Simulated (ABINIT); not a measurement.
## TaNbAg2O6 (P4/mmm): G0W0 with ABINIT, start to end

Wanted: ground state, empty states, screening and self-energy for TaNbAg2O6 (P4/mmm).

Main program and level: ABINIT 10.8.3; LDA and many-body steps on it, plane waves.

## Step 1: The starting structure

The structure is tetragonal, space group P4/mmm (No. 123). The conventional cell has a = 4.009 Å, b = 4.009 Å, c = 8.022 Å, α = 90.00°, β = 90.00°, γ = 90.00°. Nearest to Ta lie 6 O at 1.99 to 2.00 Å. Nearest to Nb lie 6 O at 2.00 to 2.02 Å. Nearest to Ag lie 12 O at 2.83 to 2.84 Å. O has 2 Nb at 2.00 Å nearest. O has 2 Ta at 2.00 Å nearest. Nearest to O lie 1 Ta at 1.99 Å and 1 Nb at 2.02 Å. Farther neighbours and most contacts between anions are not listed.

The cell and positions are those that the Materials Project relaxed with its own functionals (PBE, PBE+U or r2SCAN), kept fixed. Spin-orbit coupling is left out unless a step names it.

## Step 2: Ground state

This step: ABINIT 10.8.3; DFT, LDA, plane waves, norm-conserving pseudopotentials.

The ground-state density comes first.

The input, run.abi:

```
acell 3*1.0 Angstrom
rprim 
  4.008597000000 0.000000000000 0.000000000000
  0.000000000000 4.008597000000 0.000000000000
  0.000000000000 0.000000000000 8.022233000000
ntypat 4
znucl 73 41 47 8
natom 10
typat 1 2 3 3 4 4 4 4 4 4
xred 
  0.500000000000 0.500000000000 0.500000000000
  0.500000000000 0.500000000000 0.000000000000
  0.000000000000 0.000000000000 0.750000000000
  0.000000000000 0.000000000000 0.250000000000
  0.500000000000 0.000000000000 0.000000000000
  0.500000000000 0.000000000000 0.500000000000
  0.500000000000 0.500000000000 0.748523000000
  0.500000000000 0.500000000000 0.251477000000
  0.000000000000 0.500000000000 0.000000000000
  0.000000000000 0.500000000000 0.500000000000
pp_dirpath "pseudos"
pseudos "Ta.upf, Nb.upf, Ag.upf, O.upf"
ecut 39
ngkpt 6 6 4
nshiftk 1
shiftk 0 0 0
kptopt 1
chksymbreak 0
nband 59
occopt 1
tolvrs 1e-10
nstep 60
prtwf 0
optforces 0
optstress 0
indata_prefix "in"
outdata_prefix "out"
tmpdata_prefix "tmp"
```

The run is started by

```console
$ OMP_NUM_THREADS=1 mpirun -n 4 abinit run.abi > log
```

Numbers of over 12 decimals in the logs are rounded to 6 here.

Output:

```text
.Version 10.8.3 of ABINIT. v10.8.2 released Aug 2026.

 Symmetries : space group P4/m m m (#123); Bravais tP (primitive tetrag.)
================================================================================
 Values of the parameters that define the memory need of the present run
     intxc =       0    ionmov =       0      iscf =       7    lmnmax =       8
     lnmax =       8     mgfft =      90  mpssoang =       4    mqgrid =    4262
     natom =      10  nloc_mem =       1    nspden =       1   nspinor =       1
    nsppol =       1      nsym =      16    n1xccc =    2501    ntypat =       4
    occopt =       1   xclevel =       1
-    mband =          59        mffmem =           1         mkmem =           8
       mpw =       10161          nfft =      182250          nkpt =          30
================================================================================
  Rough estimation (10% accuracy) of disk space for files :
================================================================================

--------------------------------------------------------------------------------
------------- Echo of variables that govern the present computation ------------
--------------------------------------------------------------------------------
 -outvars: echo values of preprocessed input variables --------
            acell      1.8897261259E+00  1.8897261259E+00  1.8897261259E+00 Bohr

      chksymbreak           0
             ecut      3.90000000E+01 Hartree
-          fftalg         312

              ixc       -1012
              kpt      0.00000000E+00  0.00000000E+00  0.00000000E+00
                       1.66666667E-01  0.00000000E+00  0.00000000E+00
                       3.33333333E-01  0.00000000E+00  0.00000000E+00
                       5.00000000E-01  0.00000000E+00  0.00000000E+00
                       1.66666667E-01  1.66666667E-01  0.00000000E+00
                       3.33333333E-01  1.66666667E-01  0.00000000E+00
                       5.00000000E-01  1.66666667E-01  0.00000000E+00
                       3.33333333E-01  3.33333333E-01  0.00000000E+00
                       5.00000000E-01  3.33333333E-01  0.00000000E+00
   [... 19 further rows ...]
                       5.00000000E-01  3.33333333E-01  5.00000000E-01
                       5.00000000E-01  5.00000000E-01  5.00000000E-01
         kptrlatt        6    0    0      0    6    0      0    0    4
          kptrlen      4.54509029E+01
P           mkmem           8
            natom          10
            nband          59
            ngfft          45      45      90
             nkpt          30
            nstep          60
             nsym          16
           ntypat           4
              occ      2.000000  2.000000  2.000000  2.000000  2.000000  2.000000
                       2.000000  2.000000  2.000000  2.000000  2.000000  2.000000
                       2.000000  2.000000  2.000000  2.000000  2.000000  2.000000
                       2.000000  2.000000  2.000000  2.000000  2.000000  2.000000
                       2.000000  2.000000  2.000000  2.000000  2.000000  2.000000
                       2.000000  2.000000  2.000000  2.000000  2.000000  2.000000
                       2.000000  2.000000  2.000000  2.000000  2.000000  2.000000
                       2.000000  2.000000  2.000000  2.000000  2.000000  2.000000
                       2.000000  2.000000  0.000000  0.000000  0.000000  0.000000
                       0.000000  0.000000  0.000000  0.000000  0.000000
        optforces           0
        optstress           0
            prtwf           0
            rprim      4.0085970000E+00  0.0000000000E+00  0.0000000000E+00
[...]
spgroup         123

           tolvrs      1.00000000E-10

             xred      5.0000000000E-01  5.0000000000E-01  5.0000000000E-01
[...]
znucl       73.00000   41.00000   47.00000    8.00000

================================================================================

 chkinp: Checking input parameters for consistency.

================================================================================
== DATASET  1 ==================================================================
-   mpi_nproc: 4, omp_nthreads: 1 (-1 if OMP is not activated)

--- !DatasetInfo
iteration_state: {dtset: 1, }
dimensions: {natom: 10, nkpt: 30, mband: 59, nsppol: 1, nspinor: 1, nspden: 1, mpw: 10161, }
cutoff_energies: {ecut:  39.0, pawecutdg:  -1.0, }
electrons: {nelect:   1.00000000E+02, charge:   0.00000000E+00, occopt:   1.00000000E+00, tsmear:   1.00000000E-02, }

 Real(R)+Recip(G) space primitive vectors, cartesian coordinates (Bohr,Bohr^-1):
 R(1)=  7.5751505  0.0000000  0.0000000  G(1)=  0.1320106  0.0000000  0.0000000
 R(2)=  0.0000000  7.5751505  0.0000000  G(2)=  0.0000000  0.1320106  0.0000000
 R(3)=  0.0000000  0.0000000 15.1598233  G(3)=  0.0000000  0.0000000  0.0659638
 Unit cell volume ucvol=  8.6991470E+02 bohr^3
 Angles (23,13,12)=  9.00000000E+01  9.00000000E+01  9.00000000E+01 degrees

 getcut: wavevector=  0.0000  0.0000  0.0000  ngfft=  45  45  90
         ecut(hartree)=     39.000   => boxcut(ratio)=   2.06616

--- Pseudopotential description ------------------------------------------------
- Ta Generated using ONCVPSP code by D. R. Hamann
[...]
1.30426741E+04                                ecore*ucvol(ha*bohr**3)
--------------------------------------------------------------------------------

_setup2: Arith. and geom. avg. npw (full set) are   10120.076   10120.064

================================================================================

--- !BeginCycle
iteration_state: {dtset: 1, }
solver: {iscf: 7, nstep: 60, nline: 4, wfoptalg: 0, }
tolerances: {tolvrs: 1.00E-10, }

     iter   Etot(hartree)      deltaE(h)  residm     vres2
 ETOT  1  -533.92033460957    -5.339E+02 1.952E-01 8.732E+03
 ETOT  2  -530.80620708631     3.114E+00 1.127E-01 2.104E+04
 ETOT  3  -536.38163894490    -5.575E+00 4.382E-02 1.861E+03
 ETOT  4  -536.63572757215    -2.541E-01 2.302E-02 7.709E+02
 ETOT  5  -536.65986627271    -2.414E-02 6.964E-03 4.833E+02
 ETOT  6  -536.73196935960    -7.210E-02 2.169E-02 2.807E+01
 ETOT  7  -536.73519251338    -3.223E-03 1.095E-02 1.348E+01
 ETOT  8  -536.73701602529    -1.824E-03 7.811E-03 3.486E+00
 ETOT  9  -536.73759108289    -5.751E-04 2.690E-03 2.015E-01
 ETOT 10  -536.73761442257    -2.334E-05 1.826E-03 2.962E-02
[...]
ETOT 14  -536.73761821758    -2.655E-10 1.271E-03 3.222E-07
 ETOT 15  -536.73761821761    -2.717E-11 2.296E-03 4.092E-08
 ETOT 16  -536.73761821759     1.819E-11 6.708E-04 3.021E-09
 ETOT 17  -536.73761821761    -2.012E-11 7.489E-04 1.029E-10
 ETOT 18  -536.73761821761     6.253E-12 2.653E-04 5.572E-12

 At SCF step   18       vres2   =  5.57E-12 < tolvrs=  1.00E-10 =>converged.

--- !ResultsGS
iteration_state: {dtset: 1, }
comment   : Summary of ground state results
lattice_vectors:
- [  7.5751505,   0.0000000,   0.0000000, ]
- [  0.0000000,   7.5751505,   0.0000000, ]
- [  0.0000000,   0.0000000,  15.1598233, ]
lattice_lengths: [   7.57515,    7.57515,   15.15982, ]
lattice_angles: [ 90.000,  90.000,  90.000, ] # degrees, (23, 13, 12)
lattice_volume:   8.6991470E+02
convergence: {deltae:  6.253E-12, res2:  5.572E-12, residm:  2.653E-04, diffor:  0.000E+00, }
etotal    :  -5.36737618E+02
entropy   :   0.00000000E+00
fermie    :   2.14337168E-01
cartesian_stress_tensor: null
pressure_GPa: null
xred      :
- [  5.0000E-01,   5.0000E-01,   5.0000E-01, Ta]
- [  5.0000E-01,   5.0000E-01,   0.0000E+00, Nb]
- [  0.0000E+00,   0.0000E+00,   7.5000E-01, Ag]
- [  0.0000E+00,   0.0000E+00,   2.5000E-01, Ag]
- [  5.0000E-01,   0.0000E+00,   0.0000E+00,  O]
- [  5.0000E-01,   0.0000E+00,   5.0000E-01,  O]
- [  5.0000E-01,   5.0000E-01,   7.4852E-01,  O]
- [  5.0000E-01,   5.0000E-01,   2.5148E-01,  O]
- [  0.0000E+00,   5.0000E-01,   0.0000E+00,  O]
- [  0.0000E+00,   5.0000E-01,   5.0000E-01,  O]
cartesian_forces: null
force_length_stats: {min: null, max: null, mean: null, }

 Integrated electronic density in atomic spheres:
 ------------------------------------------------
 Atom  Sphere_radius  Integrated_density
[...]
================================================================================

 ----iterations are completed or convergence reached----

 Mean square residual over all n,k,spin=   68.143E-08; max=  26.533E-05
 reduced coordinates (array xred) for   10 atoms
[...]
0.500000000000      0.500000000000      0.748523000000
       0.500000000000      0.500000000000      0.251477000000
       0.000000000000      0.500000000000      0.000000000000
       0.000000000000      0.500000000000      0.500000000000
 rms dE/dt=  0.0000E+00; max dE/dt=  0.0000E+00; dE/dt below (all hartree)
    1       0.000000000000      0.000000000000      0.000000000000
    2       0.000000000000      0.000000000000      0.000000000000
    3       0.000000000000      0.000000000000      0.000000000000
    4       0.000000000000      0.000000000000      0.000000000000
    5       0.000000000000      0.000000000000      0.000000000000
    6       0.000000000000      0.000000000000      0.000000000000
    7       0.000000000000      0.000000000000      0.000000000000
    8       0.000000000000      0.000000000000      0.000000000000
    9       0.000000000000      0.000000000000      0.000000000000
   10       0.000000000000      0.000000000000      0.000000000000

 cartesian coordinates (angstrom) at end:
[...]
6      2.004298     0.000000     4.011116
    7      2.004298     2.004298     6.004826
    8      2.004298     2.004298     2.017407
    9      0.000000     2.004298     0.000000
   10      0.000000     2.004298     4.011116
 length scales=  1.889726125908  1.889726125908  1.889726125908 bohr
              =  1.000000000000  1.000000000000  1.000000000000 angstroms
 prteigrs : about to open file out_EIG
 Fermi (or HOMO) energy (hartree) =   0.21434   Average Vxc (hartree)=  -0.44363
 Eigenvalues (hartree) for nkpt=  30  k points:
 kpt#   1, nband= 59, wtk=  0.00694, kpt=  0.0000  0.0000  0.0000 (reduced coord)
  -3.05092   -3.05091   -2.27972   -1.81100   -1.71329   -1.71325   -1.71324   -1.71324
  -1.71324   -1.71324   -1.04972   -1.04771   -1.04771   -0.93535   -0.93373   -0.93373
  -0.42747   -0.41380   -0.39956   -0.39937   -0.39847   -0.36747    0.00852    0.09390
   0.09736    0.09736    0.09956    0.09956    0.10383    0.10443    0.10443    0.10960
   0.15250    0.15254    0.15546    0.15546    0.15549    0.15842    0.15842    0.15978
   0.16360    0.16428    0.16445    0.16445    0.17331    0.17331    0.17339    0.20501
   0.20737    0.20737    0.26406    0.26963    0.27746    0.27746    0.28999    0.37041
   0.37041    0.38618    0.40062
 prteigrs : prtvol=0 or 1, do not print more k-points.

--- !EnergyTerms
iteration_state     : {dtset: 1, }
comment             : Components of total free energy in Hartree
kinetic             :  2.07053119220196E+02
hartree             :  1.23168254782239E+02
xc                  : -9.82064809404407E+01
Ewald energy        : -3.66317199243441E+02
psp_core            :  1.49930494876049E+01
local_psp           : -4.09065936849998E+02
non_local_psp       : -8.36242467376678E+00
total_energy        : -5.36737618217606E+02
total_energy_eV     : -1.46053746420672E+04
band_energy         : -5.04136783506630E+01

== END DATASET(S) ==============================================================
================================================================================

 -outvars: echo values of variables after computation  --------
           etotal     -5.3673761822E+02
            nband          59
             nkpt          30
          spgroup         123
 [... the other variables as echoed above ...]

 Calculation completed.
```

Elapsed: 12 min, on 4 MPI ranks of Arm Neoverse N1, shared host; peak memory 0.68 GiB; 48 min of CPU time.

This step gave:

```
total energy               : -14605.3746 eV
gap                        : 1.353 eV
k of the valence top       : 0.5, 0, 0
k of the conduction bottom : 0, 0, 0
least direct gap           : 1.543 eV
```

The gap is indirect, with the least direct gap 0.19 eV higher.

(Continued in part 2 of 3.)

[Paths, hosts, dates, memory and timing lines, banners, echoed tables and standing remarks are left out of the program output.]

[Logs are printed without paths, hosts, clocks, repeated set-up lines and the standing remarks that a program may print on its own settings, such as how far it seeks lower states.]

[Runs of the session that timed out or met a known fault of the program may be left out.]

[Hosts, paths, dates, database ids (printed as entryN), source tags and the programs' standing remarks are cut or masked in the printed files.]

[G0W0 gaps are taken among the corrected bands and points alone; a level outside them can change the order at an edge.]

[Where the unnamed code stands beside ABINIT at settings called matched, ABINIT's density can come from a denser mesh and the files from another edition; pairs whose starting gaps differed by over 0.03 eV were left out, so agreement reads better than it is.]
